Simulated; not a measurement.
# NaGaSi2O6 (C2/c): the host for defect calculations, part 3 of 4

Aim: the runs on the perfect crystal NaGaSi2O6 (C2/c) that a defect calculation needs first.

Plane-wave PAW DFT, PBEsol; relaxation of the host's cell and atoms; PAW set soft_1 (the session's first sound run).

So far. Step 3 (Dielectric tensors of the host): The principal values of the electronic dielectric tensor are 3.09, 3.09 and 3.12. The principal values of the static dielectric tensor are 7.91, 7.97 and 8.47.

## Step 6: Defect free supercell relaxed from its symmetric sites

This cell, the one that will hold the defects, is built from the relaxed host. Its coarser k-points can move the atoms a little, so it is relaxed from the symmetric sites, as the reference for the test of stability.

This step: plane-wave PAW DFT, PBEsol; relaxation of the defect-free supercell from its symmetric sites; PAW set soft_1.

pristine.symmetric/input.yaml reads:

```yaml
crystal:
  lattice:
    - [4.7994392925, -4.358968134, 0.0080731487]
    - [4.7994392925, 4.358968134, 0.0080731487]
    - [-3.2362660724, 0.0, 10.0712826212]
  atoms:
    - { symbol: Na, position: [0.3001833713, 0.6998166287, 0.125] }
    - { symbol: Na, position: [0.6998166287, 0.3001833713, 0.375] }
    - { symbol: Ga, position: [0.9021128386, 0.0978871614, 0.125] }
    - { symbol: Ga, position: [0.0978871614, 0.9021128386, 0.375] }
    - { symbol: Si, position: [0.1991791802, 0.3822888168, 0.3652135993] }
    - { symbol: Si, position: [0.8008208198, 0.6177111832, 0.1347864007] }
    - { symbol: Si, position: [0.6177111832, 0.8008208198, 0.3847864007] }
    - { symbol: Si, position: [0.3822888168, 0.1991791802, 0.1152135993] }
    - { symbol: O, position: [0.6368127716, 0.6568295987, 0.4968328358] }
    - { symbol: O, position: [0.3431704013, 0.3631872284, 0.2531671642] }
    - { symbol: O, position: [0.3631872284, 0.3431704013, 0.0031671642] }
    - { symbol: O, position: [0.6568295987, 0.6368127716, 0.2468328358] }
    - { symbol: O, position: [0.3817026506, 0.9016666629, 0.3487811942] }
    - { symbol: O, position: [0.0983333371, 0.6182973494, 0.4012188058] }
    - { symbol: O, position: [0.6182973494, 0.0983333371, 0.1512188058] }
    - { symbol: O, position: [0.9016666629, 0.3817026506, 0.0987811942] }
    - { symbol: O, position: [0.9674506137, 0.8101023123, 0.1832069766] }
    - { symbol: O, position: [0.1898976877, 0.0325493863, 0.0667930234] }
    - { symbol: O, position: [0.0325493863, 0.1898976877, 0.3167930234] }
    - { symbol: O, position: [0.8101023123, 0.9674506137, 0.4332069766] }
    - { symbol: Na, position: [0.3001833713, 0.6998166287, 0.625] }
    - { symbol: Na, position: [0.6998166287, 0.3001833713, 0.875] }
    - { symbol: Ga, position: [0.9021128386, 0.0978871614, 0.625] }
    - { symbol: Ga, position: [0.0978871614, 0.9021128386, 0.875] }
    - { symbol: Si, position: [0.1991791802, 0.3822888168, 0.8652135993] }
    - { symbol: Si, position: [0.8008208198, 0.6177111832, 0.6347864007] }
    - { symbol: Si, position: [0.6177111832, 0.8008208198, 0.8847864007] }
    - { symbol: Si, position: [0.3822888168, 0.1991791802, 0.6152135993] }
    - { symbol: O, position: [0.6368127716, 0.6568295987, 0.9968328358] }
    - { symbol: O, position: [0.3431704013, 0.3631872284, 0.7531671642] }
    - { symbol: O, position: [0.3631872284, 0.3431704013, 0.5031671642] }
    - { symbol: O, position: [0.6568295987, 0.6368127716, 0.7468328358] }
    - { symbol: O, position: [0.3817026506, 0.9016666629, 0.8487811942] }
    - { symbol: O, position: [0.0983333371, 0.6182973494, 0.9012188058] }
    - { symbol: O, position: [0.6182973494, 0.0983333371, 0.6512188058] }
    - { symbol: O, position: [0.9016666629, 0.3817026506, 0.5987811942] }
    - { symbol: O, position: [0.9674506137, 0.8101023123, 0.6832069766] }
    - { symbol: O, position: [0.1898976877, 0.0325493863, 0.5667930234] }
    - { symbol: O, position: [0.0325493863, 0.1898976877, 0.8167930234] }
    - { symbol: O, position: [0.8101023123, 0.9674506137, 0.9332069766] }
basis:
  ecutwfc: 420
  xc_grid: 2
hamiltonian:
  xc: pbesol
  pseudopotentials: { kind: paw, paw: { folder: soft_1 }, xc_functional: pbe }
kpoints:
  mp_grid: { grid: [1, 1, 1] }
scf:
  occupations: { method: fermi_dirac, width: 0.01 }
  max_iter: 80
output:
  forces: true
relax:
  f_tol: 0.01
  max_steps: 60
  escape_saddle: false
checkpoint:
  write: "../pristine.symmetric.run"
  compress: false
  write_wavefunctions: false
  write_every: 100000
```

Command:

```sh
> dft run input.yaml --threads 4 --pin off --max-ram 15073MiB --backend cpu --events-out ev --progress --plain --runs-dir out
```

Numbers of over 12 decimals in the logs are rounded to 6 here.

Output:

```text
[...]
Crystal: 40 atoms, lattice volume = 421.622 Å³
Basis set: ecut = 420 eV, 8229 PW (Γ), exchange–correlation on 90×90×144 points (8 copies of the dense FFT grid, shifted against one another)
Bands: 172, of which v1, the nominal top of the filled ones, is band 132 counted from 1 (131 counted from 0)
Symmetry: 8 space group operations
[...]
k-points: 1
[...]
SCF iter   1: F=—  HF=-39363.547409 eV  |F-HF|=—  |Δ(HF+E_count)|=         —  Δρ=1.18e-1  dr2=4.48e1  ethr=3.10e-3  ⟨swp⟩=6.0  Hψ=747  notcnv=0  defer=5
[...]
SCF iter  10: F=-39347.756531 eV  HF=-39347.756531 eV  |F-HF|=7.96e-8  |Δ(HF+E_count)|=   3.23e-7  Δρ=6.44e-6  dr2=1.18e-7  ethr=9.47e-10  ⟨swp⟩=4.0  Hψ=505  notcnv=0
SCF 1 converged in 10 iterations: F = -39347.756531 eV  dr2 = 1.18e-7
[...]
relax step   1: F+E_penalty+E_count = -39347.75653123 eV  Δ(F+E_penalty+E_count) = +0.000e0 eV  max|allowed force component| = 9.638e-2 eV/Å  Δτ_max = 0.0000 Å  (10 SCF iters, dr2 threshold 2.50e-6 eV, accepted)
[...]
relax step   2: F+E_penalty+E_count = -39347.76917797 eV  Δ(F+E_penalty+E_count) = -1.265e-2 eV  max|allowed force component| = 5.365e-2 eV/Å  Δτ_max = 0.0116 Å  (5 SCF iters, dr2 threshold 5.81e-7 eV, accepted)
relax step   3: F+E_penalty+E_count = -39347.77504968 eV  Δ(F+E_penalty+E_count) = -5.872e-3 eV  max|allowed force component| = 2.645e-2 eV/Å  Δτ_max = 0.0135 Å  (6 SCF iters, dr2 threshold 1.80e-7 eV, accepted)
relax step   4: F+E_penalty+E_count = -39347.77541770 eV  Δ(F+E_penalty+E_count) = -3.680e-4 eV  max|allowed force component| = 1.509e-2 eV/Å  Δτ_max = 0.0018 Å  (5 SCF iters, dr2 threshold 1.70e-7 eV, accepted)
relax step   5: F+E_penalty+E_count = -39347.77582737 eV  Δ(F+E_penalty+E_count) = -4.097e-4 eV  max|allowed force component| = 1.468e-2 eV/Å  Δτ_max = 0.0063 Å  (6 SCF iters, accepted)
SCF iter   1: F=—  HF=-39347.775655 eV  |F-HF|=—  |Δ(HF+E_count)|=         —  Δρ=2.31e-4  dr2=1.49e-4  ethr=4.68e-7  ⟨swp⟩=2.0  Hψ=326  notcnv=0  defer=36
[...]
SCF iter   5: F=-39347.775963 eV  HF=-39347.775963 eV  |F-HF|=4.55e-9  |Δ(HF+E_count)|=   7.74e-8  Δρ=2.54e-6  dr2=2.05e-8  ethr=3.79e-11  ⟨swp⟩=4.0  Hψ=541  notcnv=0
SCF 6 converged in 5 iterations: F = -39347.775963 eV  dr2 = 2.05e-8
relax step   6: F+E_penalty+E_count = -39347.77596285 eV  Δ(F+E_penalty+E_count) = -1.355e-4 eV  max|allowed force component| = 9.285e-3 eV/Å  Δτ_max = 0.0022 Å  (5 SCF iters, accepted)
SCF converged after 5 iterations
Free energy (F): -39347.775963 eV
[...]
Internal energy: -39347.775963 eV  (E = F + TS)
E sigma→0 (E₀):  -39347.775963 eV
Fermi energy:    7.781723 eV
[...]
--- Forces (eV/Å), atoms counted from 1 ---
  atom   1  Na    -0.00000000     0.00163460     0.00000000
  atom   2  Na    -0.00000000    -0.00163460    -0.00000000
  atom   3  Ga     0.00000000    -0.00469603    -0.00000000
  atom   4  Ga    -0.00000000     0.00469603     0.00000000
  atom   5  Si    -0.00928500    -0.00235928     0.00104310
  atom   6  Si     0.00928500     0.00235928    -0.00104310
  atom   7  Si     0.00928500    -0.00235928    -0.00104310
  atom   8  Si    -0.00928500     0.00235928     0.00104310
  atom   9  O     -0.00237831    -0.00016450     0.00229623
  atom  10  O      0.00237831    -0.00016450    -0.00229623
  atom  11  O      0.00237831     0.00016450    -0.00229623
  atom  12  O     -0.00237831     0.00016450     0.00229623
  atom  13  O     -0.00189511     0.00248424     0.00103118
  atom  14  O      0.00189511     0.00248424    -0.00103118
  atom  15  O      0.00189511    -0.00248424    -0.00103118
  atom  16  O     -0.00189511    -0.00248424     0.00103118
  atom  17  O     -0.00577618    -0.00186376    -0.00152277
  atom  18  O      0.00577618    -0.00186376     0.00152277
  atom  19  O      0.00577618     0.00186376     0.00152277
  atom  20  O     -0.00577618     0.00186376    -0.00152277
  atom  21  Na    -0.00000000     0.00163460     0.00000000
  atom  22  Na    -0.00000000    -0.00163460    -0.00000000
  atom  23  Ga    -0.00000000    -0.00469603    -0.00000000
  atom  24  Ga     0.00000000     0.00469603     0.00000000
  atom  25  Si    -0.00928500    -0.00235928     0.00104310
  atom  26  Si     0.00928500     0.00235928    -0.00104310
  atom  27  Si     0.00928500    -0.00235928    -0.00104310
  atom  28  Si    -0.00928500     0.00235928     0.00104310
  atom  29  O     -0.00237831    -0.00016450     0.00229623
  atom  30  O      0.00237831    -0.00016450    -0.00229623
  atom  31  O      0.00237831     0.00016450    -0.00229623
  atom  32  O     -0.00237831     0.00016450     0.00229623
  atom  33  O     -0.00189511     0.00248424     0.00103118
  atom  34  O      0.00189511     0.00248424    -0.00103118
  atom  35  O      0.00189511    -0.00248424    -0.00103118
  atom  36  O     -0.00189511    -0.00248424     0.00103118
  atom  37  O     -0.00577618    -0.00186376    -0.00152277
  atom  38  O      0.00577618    -0.00186376     0.00152277
  atom  39  O      0.00577618     0.00186376     0.00152277
  atom  40  O     -0.00577618     0.00186376    -0.00152277
  max |Σ_I F_I| component: 2.60e-18 eV/Å
--- Relaxed structure (6 steps of the walk, 6 accepted, 0 SCFs on fresh bases) ---
  F+E_penalty+E_count = -39347.77596285 eV   max|allowed force component| = 9.285e-3 eV/Å
  atoms:
    - { symbol: Na, position: [0.300855, 0.699145, 0.125] }
    - { symbol: Na, position: [0.699145, 0.300855, 0.375] }
    - { symbol: Ga, position: [0.901993, 0.098007, 0.125] }
    - { symbol: Ga, position: [0.098007, 0.901993, 0.375] }
    - { symbol: Si, position: [0.198836, 0.382043, 0.363035] }
    - { symbol: Si, position: [0.801164, 0.617957, 0.136965] }
    - { symbol: Si, position: [0.617957, 0.801164, 0.386965] }
    - { symbol: Si, position: [0.382043, 0.198836, 0.113035] }
    - { symbol: O, position: [0.636464, 0.659023, 0.499850] }
    - { symbol: O, position: [0.340977, 0.363536, 0.250150] }
    - { symbol: O, position: [0.363536, 0.340977, 0.000150] }
    - { symbol: O, position: [0.659023, 0.636464, 0.249850] }
    - { symbol: O, position: [0.381677, 0.899987, 0.349589] }
    - { symbol: O, position: [0.100013, 0.618323, 0.400411] }
    - { symbol: O, position: [0.618323, 0.100013, 0.150411] }
    - { symbol: O, position: [0.899987, 0.381677, 0.099589] }
    - { symbol: O, position: [0.967036, 0.811243, 0.184340] }
    - { symbol: O, position: [0.188757, 0.032964, 0.065660] }
    - { symbol: O, position: [0.032964, 0.188757, 0.315660] }
    - { symbol: O, position: [0.811243, 0.967036, 0.434340] }
    - { symbol: Na, position: [0.300855, 0.699145, 0.625] }
    - { symbol: Na, position: [0.699145, 0.300855, 0.875000] }
    - { symbol: Ga, position: [0.901993, 0.098007, 0.625] }
    - { symbol: Ga, position: [0.098007, 0.901993, 0.875000] }
    - { symbol: Si, position: [0.198836, 0.382043, 0.863035] }
    - { symbol: Si, position: [0.801164, 0.617957, 0.636965] }
    - { symbol: Si, position: [0.617957, 0.801164, 0.886965] }
    - { symbol: Si, position: [0.382043, 0.198836, 0.613035] }
    - { symbol: O, position: [0.636464, 0.659023, 0.999850] }
    - { symbol: O, position: [0.340977, 0.363536, 0.750150] }
    - { symbol: O, position: [0.363536, 0.340977, 0.500150] }
    - { symbol: O, position: [0.659023, 0.636464, 0.749850] }
    - { symbol: O, position: [0.381677, 0.899987, 0.849589] }
    - { symbol: O, position: [0.100013, 0.618323, 0.900411] }
    - { symbol: O, position: [0.618323, 0.100013, 0.650411] }
    - { symbol: O, position: [0.899987, 0.381677, 0.599589] }
    - { symbol: O, position: [0.967036, 0.811243, 0.684340] }
    - { symbol: O, position: [0.188757, 0.032964, 0.565660] }
    - { symbol: O, position: [0.032964, 0.188757, 0.815660] }
    - { symbol: O, position: [0.811243, 0.967036, 0.934340] }
```

The job ended after 9.4 s (4 threads of Arm Neoverse V1, shared host; peak memory 0.56 GiB; 32 s of CPU time).

Step by step:

```tsv
step	energy less that of the first step (eV)	largest force component (eV/Å)
1	0.0000	0.0964
2	-0.0126	0.0536
3	-0.0185	0.0265
4	-0.0189	0.0151
5	-0.0193	0.0147
6	-0.0194	0.0093
```

Forces are held to the 8 operations that the run works with; a distortion that breaks them can't arise in this run.

The atoms that moved most (Å):

```tsv
atom	dx	dy	dz	length
O31	0.001	-0.011	-0.030	0.032
O30	0.001	0.011	-0.030	0.032
O29	-0.001	0.011	0.030	0.032
O32	-0.001	-0.011	0.030	0.032
O9	-0.001	0.011	0.030	0.032
O11	0.001	-0.011	-0.030	0.032
O12	-0.001	-0.011	0.030	0.032
O10	0.001	0.011	-0.030	0.032
```

The relaxed structure:

```xyz
40
Lattice="4.7994 -4.3590 0.0081 4.7994 4.3590 0.0081 -3.2363 0.0000 10.0713" Properties=species:S:1:pos:R:3 pbc="T T T"
Na    4.3949    1.7361    1.2670
Na    3.5858   -1.7361    3.7848
Ga    4.3949   -3.5045    1.2670
Ga    3.5858    3.5045    3.7848
Si    1.6130    0.7986    3.6609
Si    6.3677   -0.7986    1.3909
Si    5.5587    0.7986    3.9087
Si    2.4221   -0.7986    1.1431
O     4.6000    0.0983    5.0446
O     2.5717    0.0983    2.5250
O     3.3808   -0.0983    0.0072
O     5.4090   -0.0983    2.5268
O     5.0199    2.2593    3.5312
O     2.1518    2.2593    4.0385
O     2.9608   -2.2593    1.5206
O     5.8290   -2.2593    1.0133
O     7.9382   -0.6791    1.8709
O     0.8516   -0.6791    0.6631
O     0.0426    0.6791    3.1809
O     7.1291    0.6791    4.3887
Na    2.7768    1.7361    6.3026
Na    1.9677   -1.7361    8.8204
Ga    2.7768   -3.5045    6.3026
Ga    1.9677    3.5045    8.8204
Si   -0.0051    0.7986    8.6966
Si    4.7496   -0.7986    6.4265
Si    3.9405    0.7986    8.9443
Si    0.8039   -0.7986    6.1787
O     2.9818    0.0983   10.0802
O     0.9536    0.0983    7.5607
O     1.7626   -0.0983    5.0428
O     3.7909   -0.0983    7.5624
O     3.4018    2.2593    8.5668
O     0.5336    2.2593    9.0741
O     1.3427   -2.2593    6.5563
O     4.2108   -2.2593    6.0490
O     6.3200   -0.6791    6.9065
O    -0.7665   -0.6791    5.6987
O    -1.5756    0.6791    8.2165
O     5.5110    0.6791    9.4244
```

The relaxation ends 0.5 meV an atom lower, with a largest force component of 0.0093 eV/Å.

(Part 3 of 4 ends here.)

[Logs are printed without paths, hosts, clocks, repeated set-up lines and the standing remarks that a program may print on its own settings, such as how far it seeks lower states.]

[Hosts, paths, dates, database ids (printed as entryN), source tags and the programs' standing remarks are cut or masked in the printed files.]

[Runs of the host that timed out are not shown.]

[For some hosts the program warned that the k-mesh of the response run may be too coarse for force constants and the static dielectric constant; such warnings are not always shown.]
